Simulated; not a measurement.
## Collinear magnetic orders of GdAl2Ge2

A self-consistent run ends on one state, which hangs on the start. Several orders of GdAl2Ge2 are therefore started and their energies compared.

Calculated with an electronic-structure code; PBEsol with U = 6 eV on Gd f; plane-wave spin-polarised DFT, collinear, default PAW files, self-consistent single point.

Report form: the programs' logs are mostly left out.

In doubt: couplings from runs with rigid moments are approximate, which bears on exchange couplings and what follows from them.

## (1) The structure

It takes space group C2/m (No. 12, monoclinic). The conventional cell has a = 7.293 Å, b = 4.268 Å, c = 6.736 Å, α = 90.00°, β = 90.22°, γ = 90.00°. Gd has 6 Ge at 3.01 to 3.02 Å nearest. Al has 4 Ge at 2.53 to 2.56 Å nearest. Nearest to Ge lie 4 Al at 2.53 to 2.56 Å and 3 Gd at 3.01 to 3.02 Å. Farther neighbours are not listed.

## (2) Order 1, typed as ferro +

The density is converged from the given moments; the state reached depends on that start.

All moments start parallel, the simplest order.

The input, input.yaml:

```yaml
crystal:
  lattice:
    - [3.6466220802, -2.1341314476, 0.0]
    - [3.6466220802, 2.1341314476, 0.0]
    - [-0.0260516523, 0.0, 6.7363629076]
  atoms:
    - { symbol: Gd, position: [0.0, 0.0, 0.5], spin: 7.0 }
    - { symbol: Al, position: [0.33201399, 0.33201399, 0.85824804] }
    - { symbol: Al, position: [0.66798601, 0.66798601, 0.14175196] }
    - { symbol: Ge, position: [0.33265577, 0.33265577, 0.23800659] }
    - { symbol: Ge, position: [0.66734423, 0.66734423, 0.76199341] }
magnetization:
  spin_polarized: true
kpoints:
  mp_grid: { grid: [12, 12, 6] }
hamiltonian:
  xc: pbesol
  hubbard:
    sites: [{ species: Gd, l: f, u_eff: 6.0 }]
    projectors: ortho-atomic
scf:
  occupations: { method: fermi_dirac, width: 0.1 }
  lower_state_search: "off"
checkpoint:
  write: ground.run
  compress: false
  write_wavefunctions: false
  write_every: 100000
```

Run with:

```
$ dft run input.yaml --threads 4 --pin off --max-ram 8192MiB --backend cpu --events-out ev --progress --plain --runs-dir out
```

It took 39 s on 4 threads of Arm Neoverse V2, shared host; peak memory 1.6 GiB.

Site moment by atom:

```
atom  site moment (μB)
 Gd1              7.10
 Al2             -0.01
 Al3             -0.01
 Ge4             -0.02
 Ge5             -0.02
```

The run ends ferromagnetic, with moments up to 7.10 μB.

## (3) Order 2, typed as antiferro q=(1/2,1/2,0) +−

Wavevectors q are in fractions of the reciprocal vectors of the first cell as typed.

Now an order with opposed moments, at the same cutoff and smearing.

This order needs a doubled cell of 10 atoms.

input.yaml, the sections that differ from step 2:

```yaml
crystal:
  lattice:
    - [7.2932441604, -4.2682628952, 0.0]
    - [7.2932441604, 0.0, 0.0]
    - [-0.0260516523, 0.0, 6.7363629076]
  atoms:
    - { symbol: Gd, position: [0.0, 0.0, 0.5], spin: 7.0 }
    - { symbol: Gd, position: [0.5, 0.0, 0.5], spin: -7.0 }
    - { symbol: Al, position: [0.0, 0.33201399, 0.85824804] }
    - { symbol: Al, position: [0.5, 0.33201399, 0.85824804] }
    - { symbol: Al, position: [0.0, 0.66798601, 0.14175196] }
    - { symbol: Al, position: [0.5, 0.66798601, 0.14175196] }
    - { symbol: Ge, position: [0.0, 0.33265577, 0.23800659] }
    - { symbol: Ge, position: [0.5, 0.33265577, 0.23800659] }
    - { symbol: Ge, position: [0.0, 0.66734423, 0.76199341] }
    - { symbol: Ge, position: [0.5, 0.66734423, 0.76199341] }
kpoints:
  mp_grid: { grid: [6, 12, 6] }
# magnetization, hamiltonian, scf, checkpoint: as in step 2
```

It took 52 s on 4 threads; peak memory 3.1 GiB; 3.4 min of CPU time.

Site moment by atom:

```
atom  site moment (μB)
 Gd1              7.10
 Gd2             -7.10
 Al3              0.00
 Al4              0.00
 Al5              0.00
 Al6              0.00
 Ge7              0.00
 Ge8              0.00
 Ge9              0.00
Ge10              0.00
```

The run ends antiferromagnetic, with moments up to 7.10 μB, 0.299 meV an atom above the first run in free energy.

## (4) Order 3, typed as antiferro q=(0,1/2,0) +−

A self-consistent run from these starting moments shows which magnetic state they lead to.

This order needs a doubled cell of 10 atoms.

This run holds the same structure in another cell (a 8.450 → 4.225 Å, b 7.293 → 8.450 Å, γ 30.3 → 60.7°).

input.yaml, the sections that differ from step 3:

```yaml
crystal:
  lattice:
    - [3.6466220802, -2.1341314476, 0.0]
    - [7.2932441604, 4.2682628952, 0.0]
    - [-0.0260516523, 0.0, 6.7363629076]
  atoms:
    - { symbol: Gd, position: [0.0, 0.0, 0.5], spin: 7.0 }
    - { symbol: Gd, position: [0.0, 0.5, 0.5], spin: -7.0 }
    - { symbol: Al, position: [0.33201399, 0.166006995, 0.85824804] }
    - { symbol: Al, position: [0.33201399, 0.666006995, 0.85824804] }
    - { symbol: Al, position: [0.66798601, 0.333993005, 0.14175196] }
    - { symbol: Al, position: [0.66798601, 0.833993005, 0.14175196] }
    - { symbol: Ge, position: [0.33265577, 0.166327885, 0.23800659] }
    - { symbol: Ge, position: [0.33265577, 0.666327885, 0.23800659] }
    - { symbol: Ge, position: [0.66734423, 0.333672115, 0.76199341] }
    - { symbol: Ge, position: [0.66734423, 0.833672115, 0.76199341] }
kpoints:
  mp_grid: { grid: [12, 6, 6] }
# magnetization, hamiltonian, scf, checkpoint: as in step 3
```

Run time: 83 s. Hardware: 4 threads; peak memory 4.6 GiB.

Site moment by atom:

```
atom  site moment (μB)
 Gd1              7.10
 Gd2             -7.10
 Al3              0.00
 Al4              0.00
 Al5              0.00
 Al6              0.00
 Ge7              0.00
 Ge8              0.00
 Ge9              0.00
Ge10              0.00
```

The run ends antiferromagnetic, with moments up to 7.10 μB, 0.159 meV an atom above the first run in free energy.

## (5) The states side by side

Lowest of the starts tried; no proof of the ground state. Ranking, by row:

```
               typed order        final state  order kept  energy over the lowest (meV an atom)  energy (meV a magnetic atom)  largest moment (μB)  net moment (μB a cell)  atoms
                   ferro +      ferromagnetic         yes                                     0                             0                7.102                   7.192      5
  antiferro q=(0,1/2,0) +-  antiferromagnetic         yes                                 0.159                         0.793                7.102                       0     10
antiferro q=(1/2,1/2,0) +-  antiferromagnetic         yes                                 0.299                         1.494                  7.1                       0     10
```

## (6) Do the couplings give these energies?

Couplings from a run on the lowest state (rigid moments), for some of the shells:

```
 pair  distance (Å)  mean J (meV)  range within the shell (meV)
Gd–Gd          4.23         0.110                             0
Gd–Gd          4.27        0.0148                             0
Gd–Gd          6.74         0.194                             0
Gd–Gd          7.29        -0.104                             0
Gd–Gd          7.37       -0.0110                             0
Gd–Gd          7.94        0.0794                             0
Gd–Gd          7.96        0.0888                             0
Gd–Gd          7.97        0.0882                             0
Gd–Gd          8.45       -0.0900                             0
Gd–Gd          8.54       -0.0848                             0
Gd–Gd          9.91       -0.0266                             0
Gd–Gd          9.95        -0.115                             0
Gd–Gd          9.97        -0.107                             0
Gd–Gd          9.99       -0.0275                             0
Gd–Gd         10.79       -0.0206                             0
Gd–Gd         10.82       -0.0243                             0
Gd–Gd         10.87       -0.0230                             0
Gd–Gd         11.15         0.036                             0
```

With E = −Σ J e·e over ordered pairs, summed pair by pair out to 11.23 Å, the orders cost (meV a magnetic atom):

```
               typed order  self-consistent  from the couplings
                   ferro +              0.0                 0.0
  antiferro q=(0,1/2,0) +-              0.8                 0.8
antiferro q=(1/2,1/2,0) +-              1.5                 1.4
```

## (7) Results

- lowest state found: ferromagnetic (typed ferro +)
- largest site moment in that state: 7.10 μB
- net moment a cell in that state: 7.19 μB
- next state: antiferromagnetic, 0.793 meV a magnetic atom higher

What this shows: Of the runs that finished, the ferromagnetic state from the start «ferro +» lies lowest, with moments up to 7.10 μB, 0.79 meV a magnetic atom below the next, an antiferromagnetic state. The two lowest states lie so close that the mesh, the functional or spin–orbit coupling could swap them. The moments on Gd change by no more than 1 % between the orders, so they keep their size. A coupling run on the lowest state with moments reads a negative rotation (-1.2 meV a cell at q = (0.25, 0.25, 0.00) of its cell, a point of a coarse mesh), so another order, collinear or not, may lie lower; for orders in the ranking the self-consistent energies outweigh this reading. The couplings rank the orders as the self-consistent runs do; the largest miss is 0.141 meV, on an order at 1.49 meV. These are free energies at a smearing of 0.1 eV.

**Limits.** Only free energies at a smearing of 0.1 eV are compared; with states at the Fermi level the differences shift at zero width. Only the starts of this study were tried; further patterns, canted and longer-period orders are not in the ranking. The cell is a computed entry of a database, at its computed volume; whether it is the phase that this substance takes at low temperature was not checked, so the results belong to this structure alone. The program's own search for lower states was off in the run that this rests on. The 4f shell is half filled, so it carries no orbital moment to first order.

[Logs and program files are shortened in this print: banners, set-up blocks, solver, clock and traceback lines can be left out without a mark of their own.]

[Logs are printed without paths, hosts, clocks, repeated set-up lines and the standing remarks that a program may print on its own settings, such as how far it seeks lower states.]

[Hosts, paths, dates, database ids (printed as entryN), source tags and the programs' standing remarks are cut or masked in the printed files.]

[Where a cell is said to come from a database of computed structures, the database is the Materials Project.]
